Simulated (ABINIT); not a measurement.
An input for ABINIT 10.8.3 (CsI (Pm-3m)):

```
acell 3*1.0 Angstrom
rprim 
  4.566700000000 0.000000000000 0.000000000000
  0.000000000000 4.566700000000 0.000000000000
  0.000000000000 0.000000000000 4.566700000000
ntypat 2
znucl 55 53
natom 2
typat 1 2
xred 
  0.000000000000 0.000000000000 0.000000000000
  0.500000000000 0.500000000000 0.500000000000
pp_dirpath "pseudos"
pseudos "Cs.upf, I.upf"
ecut 31
ngkpt 4 4 4
nshiftk 1
shiftk 0 0 0
kptopt 1
chksymbreak 0
istwfk *1
occopt 1
irdwfk 1
optdriver 4
nband 445
gwcalctyp 0
ecutsigx 31
symsigma 1
nkptgw 2
kptgw 
  0.5000000000 0.5000000000 0.0000000000
  0.0000000000 0.0000000000 0.0000000000
bdgw 
  6 10
  6 11
ecuteps 8
irdscr 1
ppmodel 1
indata_prefix "in"
outdata_prefix "out"
tmpdata_prefix "tmp"
```

```sh
OMP_NUM_THREADS=1 mpirun -n 4 abinit run.abi > log
```

Question: How long will it take on 4 MPI ranks of Intel Xeon Platinum 8488C (Sapphire Rapids), shared host, and how much memory?

It took 5.7 min; on shared hardware allow 2.8 min to 11 min. Peak host memory was 5.3 GiB.

[Paths, hosts, dates, memory and timing lines, banners, echoed tables and standing remarks are left out of the program output.]

[Logs are printed without paths, hosts, clocks, repeated set-up lines and the standing remarks that a program may print on its own settings, such as how far it seeks lower states.]

[Runs of the session that timed out or met a known fault of the program may be left out.]

[Hosts, paths, dates, database ids (printed as entryN), source tags and the programs' standing remarks are cut or masked in the printed files.]

[G0W0 gaps are taken among the corrected bands and points alone; a level outside them can change the order at an edge.]

[Where the unnamed code stands beside ABINIT at settings called matched, ABINIT's density can come from a denser mesh and the files from another edition; pairs whose starting gaps differed by over 0.03 eV were left out, so agreement reads better than it is.]
